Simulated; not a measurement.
## Sensitivity of the G0W0 gap of GeSe (Pnma)

Aim: change settings of a G0W0 run on GeSe (Pnma) and see what moves.

Method: G0W0 on PBE, plane waves, PAW.

The database entry behind the starting cell differs from later determinations by our own check (about 0.3 % short), so it need not match the best structure at ambient conditions.

### 1. Starting point

It takes space group Pnma (No. 62, orthorhombic). The conventional cell has a = 10.790 Å, b = 3.820 Å, c = 4.380 Å, α = 90.00°, β = 90.00°, γ = 90.00°. Ge has 3 Se at 2.54 to 2.58 Å nearest. Nearest to Se lie 3 Ge at 2.54 to 2.58 Å. Farther neighbours and most contacts between anions are not listed.

As a file:

```cif
data_structure
_symmetry_space_group_name_H-M 'Pnma'
_symmetry_Int_Tables_number 62
_cell_length_a 10.7900
_cell_length_b 3.8200
_cell_length_c 4.3800
_cell_angle_alpha 90.000
_cell_angle_beta 90.000
_cell_angle_gamma 90.000
_cell_volume 180.53
loop_
_atom_site_label
_atom_site_type_symbol
_atom_site_symmetry_multiplicity
_atom_site_Wyckoff_symbol
_atom_site_fract_x
_atom_site_fract_y
_atom_site_fract_z
_atom_site_occupancy
Ge1 Ge 4 c 0.12100 0.75000 0.89400 1
Se1 Se 4 c 0.85200 0.75000 0.49700 1
```

The cell and positions come from the Crystallography Open Database and are kept as given unless a step says otherwise. The default PAW set here is soft_2. Its files were made with PBE.

### 2. The base run: 2×4×4 mesh, 409 empty bands, screening to 100 eV

G0W0 replaces the xc potential by the self-energy, built once from these orbitals. Only a window of levels is corrected, while the sums run over the empty bands that the input names.

input.yaml reads:

```yaml
crystal:
  lattice:
    - [10.79, 0.0, 0.0]
    - [0.0, 3.82, 0.0]
    - [0.0, 0.0, 4.38]
  atoms:
    - { symbol: Ge, position: [0.121, 0.75, 0.894] }
    - { symbol: Ge, position: [0.621, 0.75, 0.606] }
    - { symbol: Ge, position: [0.379, 0.25, 0.394] }
    - { symbol: Ge, position: [0.879, 0.25, 0.106] }
    - { symbol: Se, position: [0.852, 0.75, 0.497] }
    - { symbol: Se, position: [0.352, 0.75, 0.003] }
    - { symbol: Se, position: [0.648, 0.25, 0.997] }
    - { symbol: Se, position: [0.148, 0.25, 0.503] }
kpoints:
  mp_grid: { grid: [2, 4, 4] }
hamiltonian:
  xc: pbe
scf:
  occupations: { method: fixed }
gw:
  n_empty_bands: 409
  ecut_chi: 100
  qp_bands: [v2, c2]
  qp_kpoints: band_edges
  screening: { model: contour_deformation }
```

Started as:

```sh
> dft run input.yaml --threads 3 --pin off --max-ram 64512MiB --backend cuda --events-out ev --progress --plain --runs-dir out --devices 1 --max-vram 24GiB  # rebuilt from the run's record
```

Numbers of over 12 decimals in the logs are rounded to 6 here.

The log of the run:

```text
GPUs: using 1 of 1 available (devices: 1).
Engine: dft, x86_64-unknown-linux-gnu
Pseudopotentials: kind: paw
Pseudopotential: Ge, paw, valence charge 14, recommended cutoff 420 eV (normal), Ge.paw
Pseudopotential: Se, paw, valence charge 16, recommended cutoff 420 eV (normal), Se.paw
Functional definition: PBE
  parameter kappa = 0.804
  parameter beta = 0.066725
  exchange = pbe_x(kappa = kappa, mu = beta*pi^2/3)
  correlation = pbe_c(beta = beta)
device memory: the entry about to start is reckoned to put 3.3 GiB on a device that reports 68.3 GiB free (of which the cap on the GPU budget leaves the run 24.0 GiB)
GPU FFT provider: cuFFT
GPU libraries: cuBLAS 13.8.1, cuFFT 12.4.0, cuSOLVER 12.3.2
Crystal: 8 atoms, lattice volume = 180.534 Å³
Basis set: ecut = 420 eV, 3547 PW (Γ)
Bands: 72, of which v1, the nominal top of the filled ones, is band 60 counted from 1 (59 counted from 0)
Symmetry: 8 space group operations
Space group: Pnma (ITA 62), of the structure as read, at distance tolerance 5.7e-5 Å
k-points: 18 of 32
Non-local potential: Ge, projectors of the file, l = 0: 2, l = 1: 2, l = 2: 3, l = 3: 1
Non-local potential: Se, projectors of the file, l = 0: 2, l = 1: 2, l = 2: 3, l = 3: 1
PAW form: soft (Blöchl's): semilocal exchange-correlation on the pseudo side does not see the compensation charge
PAW one-centre angular grid: Ge, 590 points (default); XC on 64 Gauss nodes
PAW one-centre angular grid: Se, 590 points (default); XC on 64 Gauss nodes
Initial density: superposition of atomic densities (neutral atoms: chi_scale 0, normalization atom), corrected by the library's trained network
Initial wavefunctions: pseudopotential atomic-orbital guess
GPU buffer pool allocated for 60750 grid points (all kernels)
GPU transforms: local potential and band sums: pruned to the plane-wave sphere, on 75×25×30
Functional: x = pbe(κ = 0.804, μ = 0.219515), c = pbe(β = 0.066725)
SCF iter   1: F=—  HF=-39057.960856 eV  |F-HF|=—  |Δ(HF+E_count)|=         —  Δρ=1.20e-3  dr2=2.92e-3  ethr=1.77e-3  ⟨swp⟩=4.7  Hψ=3907  notcnv=0  defer=169
preconditioner: auto → Resta (q_TF=auto, 2.549 Å⁻¹)  ε∞=2.7  [insulator: Δε(μ)=0.725 eV  Ē_g=18.729 eV  n_scr=56 (ndim 8)  ℏωp=24.7 eV  f_vac=0.000  ε∞_Penn≈2.7]
SCF iter   2: F=—  HF=-39057.959407 eV  |F-HF|=—  |Δ(HF+E_count)|=   1.45e-3  Δρ=6.62e-4  dr2=6.73e-4  ethr=2.43e-6  ⟨swp⟩=2.0  Hψ=2616  notcnv=0  defer=174
SCF iter   3: F=—  HF=-39057.959946 eV  |F-HF|=—  |Δ(HF+E_count)|=   5.40e-4  Δρ=1.82e-4  dr2=5.09e-5  ethr=5.60e-7  ⟨swp⟩=2.1  Hψ=2318  notcnv=0  defer=174
SCF iter   4: F=—  HF=-39057.959953 eV  |F-HF|=—  |Δ(HF+E_count)|=   7.09e-6  Δρ=7.34e-5  dr2=9.99e-6  ethr=4.24e-8  ⟨swp⟩=2.0  Hψ=2274  notcnv=0  defer=102
[...]
E_xc         = -719.331544
  E_vxc        = -650.568595  (∫ρ·V_xc dr)
  E_paw        = -15705.687457  (= ΣΔE_a)
  E_vpaw       = -340.895308  (= ΣTr[D̂ρ^β])
  E_aug_tail   = -0.001201  (compensation charges beyond the density's cutoff)
  E_ewald      = -12880.910302
  E_smearing   = -0.000000  (= −TS)
  E_closure    = 0.000000  (closes the sum)
  Σ components = -39057.959961   (vs F -39057.959961, Δ=0.00e0)
--- Band table (eV; the first three rows and the last of 18) ---
  k-point 0: bands = [... 56 lower, 7.5557, 7.7794, 8.0614, 8.7937, 9.5286, 11.5444, 11.6368, 11.6587, ... 8 higher]
  k-point 1: bands = [... 56 lower, 7.5078, 7.8733, 8.5459, 8.6624, 9.9320, 10.4118, 10.9888, 11.2972, ... 8 higher]
  k-point 2: bands = [... 56 lower, 7.8805, 7.8805, 8.4950, 8.4950, 10.2372, 10.2372, 10.9857, 10.9857, ... 8 higher]
  k-point 17: bands = [... 56 lower, 7.3853, 7.3853, 7.3853, 7.3853, 11.4481, 11.4481, 11.4481, 11.4481, ... 8 higher]
--- G₀W₀: contour deformation, 7 samples at zero and on the imaginary axis and 1 off it, 32 q-points, 409 empty bands' worth ---
  eigenvalues of the whole cell's RPA ε∞ on this k-mesh (on a slab, of 1 + 4πα/V) = 13.1577, 14.1006, 21.5964; static W/v taken at q = 0 is 0.064501
  bands read: the sum over 469 bands ends inside a degenerate multiplet in 14 slots, whose members it reads at an even weight; the widest, k=15: bands 469 to 472 (counted from 1) at 1/4 each
  gw.qp_kpoints: band_edges: 11 of 18 stored k-points solved, in 1 pass; an edge of the gap read off the rows below is read off those points alone
    valence top: of the k-points left out ik 10 came nearest to being solved in a further pass, in band 59 (counted from 1, as in the quasiparticle table): it holds the edge there only if its correction is more favourable than any solved in that band by at least 0.479 eV; those differ by 0.135 eV
    conduction bottom: of the k-points left out ik 5 came nearest to being solved in a further pass, in band 62 (counted from 1, as in the quasiparticle table): it holds the edge there only if its correction is more favourable than any solved in that band by at least 1.076 eV; those differ by 0.101 eV
    ik  band        ε_KS         Σx   Σc(E_QP)       V_xc       Z   E_QP_lin       E_QP  E_QP is
     0    59      8.0614   -16.3148     1.5592   -14.3697  0.7447     7.6724     7.6756  root
     0    60      8.7937   -16.4935     1.0942   -15.0888  0.7544     8.4818     8.4833  root
     0    61      9.5286    -8.6635    -3.4108   -12.1042  0.7721     9.5586     9.5585  root
     0    62     11.5444    -7.9055    -3.9979   -11.9070  0.7630    11.5480    11.5480  root
     1    59      8.5459   -16.6621     1.1672   -15.1857  0.7531     8.2351     8.2367  root
     1    60      8.6624   -16.4026     0.9809   -15.1380  0.7542     8.3775     8.3786  root
     1    61      9.9320    -8.7047    -3.5442   -12.3092  0.7703     9.9922     9.9922  root
     1    62     10.4118    -9.4416    -3.6044   -13.1510  0.7701    10.5169    10.5167  root
[...]
15    59      7.2763   -15.5597     1.4165   -13.7629  0.7418     6.8925     6.8960  root
    15    60      7.2763   -15.5597     1.4165   -13.7629  0.7418     6.8925     6.8960  root
    15    61     10.3731    -9.3487    -3.5731   -12.9991  0.7679    10.4506    10.4504  root
    15    62     10.3731    -9.3487    -3.5731   -12.9991  0.7679    10.4506    10.4504  root
[key lines of the parts left out:]
SCF converged after 6 iterations
Free energy (F): -39057.959961 eV
Fermi energy:    8.793721 eV
```

Elapsed: 20 s, on 1 × NVIDIA H100 80GB HBM3 (shared by 3 runs) with 3 threads of AMD EPYC 7R13 (Zen 3), shared host; peak memory 2.2 GiB; 34 s of CPU time.

The column dr2 measures how far the density is from self-consistency, as an energy; F and HF (Harris–Foulkes) agree once it is small.

This step gave:

```
bands summed                                 : 469
RPA ε∞ on this mesh (eigenvalues)            : 13.16, 14.10, 21.60
plane waves in the screening matrix          : 397
q-points in the mesh                         : 32
G0W0 gap on the mesh                         : 1.075 eV
k of the valence top                         : 0, 0, 0
k of the conduction bottom                   : 0, 0, 0
starting gap on the mesh                     : 0.7349 eV
Z at the valence top                         : 0.7544
Z at the conduction bottom                   : 0.7721
least direct G0W0 gap on the computed points : 1.075 eV
```

The gap on the mesh goes from 0.73 eV to 1.08 eV, a correction of +0.34 eV. Between the two edge states, bare exchange in place of the xc potential would open the gap by 4.85 eV, and correlation takes back 4.50 eV.

### 3. Variant: larger pair-density box

Changes to input.yaml since step 2:

```diff
@@ -26 +26,2 @@
   screening: { model: contour_deformation }
+  ecutfock_ratio: 2
```

The log of the run:

```text
GPUs: using 1 of 1 available (devices: 1).
[...]
GPU FFT provider: cuFFT
GPU libraries: cuBLAS 13.8.1, cuFFT 12.4.0, cuSOLVER 12.3.2
Crystal: 8 atoms, lattice volume = 180.534 Å³
Basis set: ecut = 420 eV, 3547 PW (Γ)
Bands: 72, of which v1, the nominal top of the filled ones, is band 60 counted from 1 (59 counted from 0)
Symmetry: 8 space group operations
[...]
k-points: 18 of 32
[...]
GPU buffer pool allocated for 60750 grid points (all kernels)
[...]
SCF iter   1: F=—  HF=-39057.960856 eV  |F-HF|=—  |Δ(HF+E_count)|=         —  Δρ=1.20e-3  dr2=2.92e-3  ethr=1.77e-3  ⟨swp⟩=4.7  Hψ=3907  notcnv=0  defer=169
[...]
SCF iter   6: F=-39057.959961 eV  HF=-39057.959961 eV  |F-HF|=2.80e-8  |Δ(HF+E_count)|=   6.91e-7  Δρ=8.03e-6  dr2=8.71e-8  ethr=8.33e-11  ⟨swp⟩=8.4  Hψ=4827  notcnv=0
SCF 1 converged in 6 iterations: F = -39057.959961 eV  dr2 = 8.71e-8
[...]
0    59      8.0614   -16.3148     1.5592   -14.3697  0.7447     7.6724     7.6756  root
     0    60      8.7937   -16.4935     1.0942   -15.0888  0.7544     8.4818     8.4833  root
     0    61      9.5286    -8.6635    -3.4108   -12.1042  0.7721     9.5586     9.5585  root
     0    62     11.5444    -7.9055    -3.9979   -11.9070  0.7630    11.5480    11.5480  root
     1    59      8.5459   -16.6621     1.1672   -15.1857  0.7531     8.2351     8.2367  root
     1    60      8.6624   -16.4026     0.9809   -15.1380  0.7542     8.3775     8.3786  root
     1    61      9.9320    -8.7047    -3.5442   -12.3092  0.7703     9.9922     9.9922  root
     1    62     10.4118    -9.4416    -3.6044   -13.1510  0.7701    10.5169    10.5167  root
[...]
15    59      7.2763   -15.5597     1.4165   -13.7629  0.7418     6.8925     6.8960  root
    15    60      7.2763   -15.5597     1.4165   -13.7629  0.7418     6.8925     6.8960  root
    15    61     10.3731    -9.3487    -3.5731   -12.9991  0.7679    10.4506    10.4504  root
    15    62     10.3731    -9.3487    -3.5731   -12.9991  0.7679    10.4506    10.4504  root
[key lines of the parts left out:]
SCF converged after 6 iterations
Free energy (F): -39057.959961 eV
Fermi energy:    8.793721 eV
```

The job ended after 58 s (1 × NVIDIA H100 80GB HBM3 (shared by 3 runs) with 3 threads; peak memory 2.2 GiB; 1.8 min of CPU time).

The G0W0 gap on the mesh is 1.075 eV.

Against the base:

```tsv
setting	base	variant
ecutfock ratio	-	2
```

```tsv
quantity	variant	base
starting gap on the mesh	0.735	0.735
G0W0 gap on the mesh	1.075	1.075
least direct G0W0 gap on the computed points	1.075	1.075
Z at the valence top	0.754	0.754
Z at the conduction bottom	0.772	0.772
```

### 4. Variant: low screening cutoff

Changes to input.yaml since step 3:

```diff
@@ -21,4 +21,4 @@
 gw:
-  n_empty_bands: 409
-  ecut_chi: 100
+  n_empty_bands: 538
+  ecut_chi: 40
   qp_bands: [v2, c2]
@@ -26,2 +26 @@
   screening: { model: contour_deformation }
-  ecutfock_ratio: 2
```

The log of the run:

```text
GPUs: using 1 of 1 available (devices: 1).
[...]
GPU FFT provider: cuFFT
GPU libraries: cuBLAS 13.8.1, cuFFT 12.4.0, cuSOLVER 12.3.2
Crystal: 8 atoms, lattice volume = 180.534 Å³
Basis set: ecut = 420 eV, 3547 PW (Γ)
Bands: 72, of which v1, the nominal top of the filled ones, is band 60 counted from 1 (59 counted from 0)
Symmetry: 8 space group operations
[...]
k-points: 18 of 32
[...]
GPU buffer pool allocated for 60750 grid points (all kernels)
[...]
SCF iter   1: F=—  HF=-39057.960856 eV  |F-HF|=—  |Δ(HF+E_count)|=         —  Δρ=1.20e-3  dr2=2.92e-3  ethr=1.77e-3  ⟨swp⟩=4.7  Hψ=3907  notcnv=0  defer=169
[...]
SCF iter   6: F=-39057.959961 eV  HF=-39057.959961 eV  |F-HF|=2.80e-8  |Δ(HF+E_count)|=   6.91e-7  Δρ=8.03e-6  dr2=8.71e-8  ethr=8.33e-11  ⟨swp⟩=8.4  Hψ=4827  notcnv=0
SCF 1 converged in 6 iterations: F = -39057.959961 eV  dr2 = 8.71e-8
[...]
0    59      8.0614   -16.3148     1.8157   -14.3697  0.7521     7.9317     7.9320  root
     0    60      8.7937   -16.4935     1.3927   -15.0888  0.7624     8.7817     8.7817  root
     0    61      9.5286    -8.6635    -3.2644   -12.1042  0.7763     9.7053     9.7049  root
     0    62     11.5444    -7.9055    -3.8956   -11.9070  0.7671    11.6505    11.6502  root
     1    59      8.5459   -16.6621     1.4673   -15.1857  0.7612     8.5367     8.5367  root
     1    60      8.6624   -16.4026     1.2787   -15.1380  0.7625     8.6764     8.6764  root
     1    61      9.9320    -8.7047    -3.3997   -12.3092  0.7746    10.1374    10.1368  root
     1    62     10.4118    -9.4416    -3.4434   -13.1510  0.7751    10.6789    10.6778  root
[...]
15    59      7.2763   -15.5597     1.6605   -13.7629  0.7481     7.1396     7.1400  root
    15    60      7.2763   -15.5597     1.6605   -13.7629  0.7481     7.1396     7.1400  root
    15    61     10.3731    -9.3487    -3.4166   -12.9991  0.7725    10.6078    10.6070  root
    15    62     10.3731    -9.3487    -3.4166   -12.9991  0.7725    10.6078    10.6070  root
[key lines of the parts left out:]
SCF converged after 6 iterations
Free energy (F): -39057.959961 eV
Fermi energy:    8.793721 eV
```

It took 57 s on 1 × NVIDIA H100 80GB HBM3 (shared by 3 runs) with 3 threads; peak memory 2.2 GiB.

Against the base:

```tsv
setting	base	variant
empty bands	409	538
screening cutoff (eV)	100	40
```

```tsv
quantity	variant	base
starting gap on the mesh	0.735	0.735
G0W0 gap on the mesh	0.923	1.075
least direct G0W0 gap on the computed points	0.923	1.075
Z at the valence top	0.762	0.754
Z at the conduction bottom	0.776	0.772
```

### 5. Variant: wavefunction cutoff

Changes to input.yaml since step 4:

```diff
@@ -21,4 +21,4 @@
 gw:
-  n_empty_bands: 538
-  ecut_chi: 40
+  n_empty_bands: 409
+  ecut_chi: 100
   qp_bands: [v2, c2]
@@ -26 +26,3 @@
   screening: { model: contour_deformation }
+basis:
+  ecutwfc: 300
```

The log of the run:

```text
Warning: basis.ecutwfc = 300 eV is below the records' recommended 420 eV, and the density's cutoff is lower with it unless basis.ecutrho_ratio is high enough to keep the records' density cutoff: compare with a run at a higher cutoff
GPUs: using 1 of 1 available (devices: 1).
[...]
GPU FFT provider: cuFFT
GPU libraries: cuBLAS 13.8.1, cuFFT 12.4.0, cuSOLVER 12.3.2
Crystal: 8 atoms, lattice volume = 180.534 Å³
Basis set: ecut = 300 eV, 2145 PW (Γ)
Bands: 72, of which v1, the nominal top of the filled ones, is band 60 counted from 1 (59 counted from 0)
Symmetry: 8 space group operations
[...]
k-points: 18 of 32
[...]
GPU buffer pool allocated for 38400 grid points (all kernels)
[...]
SCF iter   1: F=—  HF=-39057.360246 eV  |F-HF|=—  |Δ(HF+E_count)|=         —  Δρ=1.78e-3  dr2=3.52e-3  ethr=1.77e-3  ⟨swp⟩=4.1  Hψ=3803  notcnv=0  defer=125
[...]
0    59      8.0562   -16.3161     1.5689   -14.3701  0.7449     7.6760     7.6790  root
     0    60      8.7886   -16.5001     1.1055   -15.0943  0.7546     8.4869     8.4883  root
     0    61      9.5250    -8.6562    -3.4066   -12.0974  0.7722     9.5596     9.5595  root
     0    62     11.5425    -7.8818    -3.9925   -11.8824  0.7631    11.5506    11.5506  root
     1    59      8.5405   -16.6669     1.1780   -15.1898  0.7533     8.2400     8.2414  root
     1    60      8.6566   -16.4114     0.9929   -15.1448  0.7544     8.3818     8.3829  root
     1    61      9.9291    -8.6982    -3.5387   -12.3021  0.7704     9.9943     9.9942  root
     1    62     10.4065    -9.4352    -3.5970   -13.1436  0.7702    10.5180    10.5178  root
[...]
15    59      7.2718   -15.5612     1.4237   -13.7635  0.7419     6.8944     6.8978  root
    15    60      7.2718   -15.5612     1.4237   -13.7635  0.7419     6.8944     6.8978  root
    15    61     10.3682    -9.3426    -3.5655   -12.9924  0.7680    10.4526    10.4525  root
    15    62     10.3682    -9.3426    -3.5655   -12.9924  0.7680    10.4526    10.4525  root
[key lines of the parts left out:]
SCF converged after 7 iterations
Free energy (F): -39057.336619 eV
Fermi energy:    8.788571 eV
```

Elapsed: 37 s, on 1 × NVIDIA H100 80GB HBM3 (shared by 3 runs) with 3 threads; peak memory 2 GiB; 67 s of CPU time.

The G0W0 gap on the mesh is 1.071 eV.

Against the base:

```tsv
setting	base	variant
typed cutoff	-	300
```

```tsv
quantity	variant	base
starting gap on the mesh	0.736	0.735
G0W0 gap on the mesh	1.071	1.075
least direct G0W0 gap on the computed points	1.071	1.075
Z at the valence top	0.755	0.754
Z at the conduction bottom	0.772	0.772
```

### 6. Results

| Quantity | Value |
| --- | --- |
| base | 1.08 eV, 20 s |
| larger pair-density box | 1.08 eV, 58 s |
| low screening cutoff | 0.92 eV, 57 s |
| wavefunction cutoff | 1.07 eV, 37 s |

What this shows: Larger pair-density box: the gap moves by +0.00 eV and the time by a factor of 2.9. Low screening cutoff: the gap moves by −0.15 eV and the time by a factor of 2.9; such settings are too crude to quote. The variant differs from the base in empty bands and screening cutoff together, so the change can't be laid to one of them. Wavefunction cutoff: the gap moves by −0.004 eV (the plane-wave cutoff goes from 420 to 300 eV). All runs here use a coarse mesh and modest cutoffs; they test settings and are not final values. The 2×4×4 mesh is coarse for this cell (its supercell is 15 Å along the shortest edge). The RPA ε∞ on it, from the PBE start, is 13.16, 14.10 and 21.60; such meshes misread the long-range screening, most where the gap is narrow. The many-body steps are scalar-relativistic: spin-orbit coupling is not in them.

[Paths, hosts, dates, memory and timing lines, banners, echoed tables and standing remarks are left out of the program output.]

[Logs are printed without paths, hosts, clocks, repeated set-up lines and the standing remarks that a program may print on its own settings, such as how far it seeks lower states.]

[Runs of the session that timed out or met a known fault of the program may be left out.]

[Cells called generated may have been cut or substituted from an entry of the Crystallography Open Database or the Materials Project.]

[Hosts, paths, dates, database ids (printed as entryN), source tags and the programs' standing remarks are cut or masked in the printed files.]
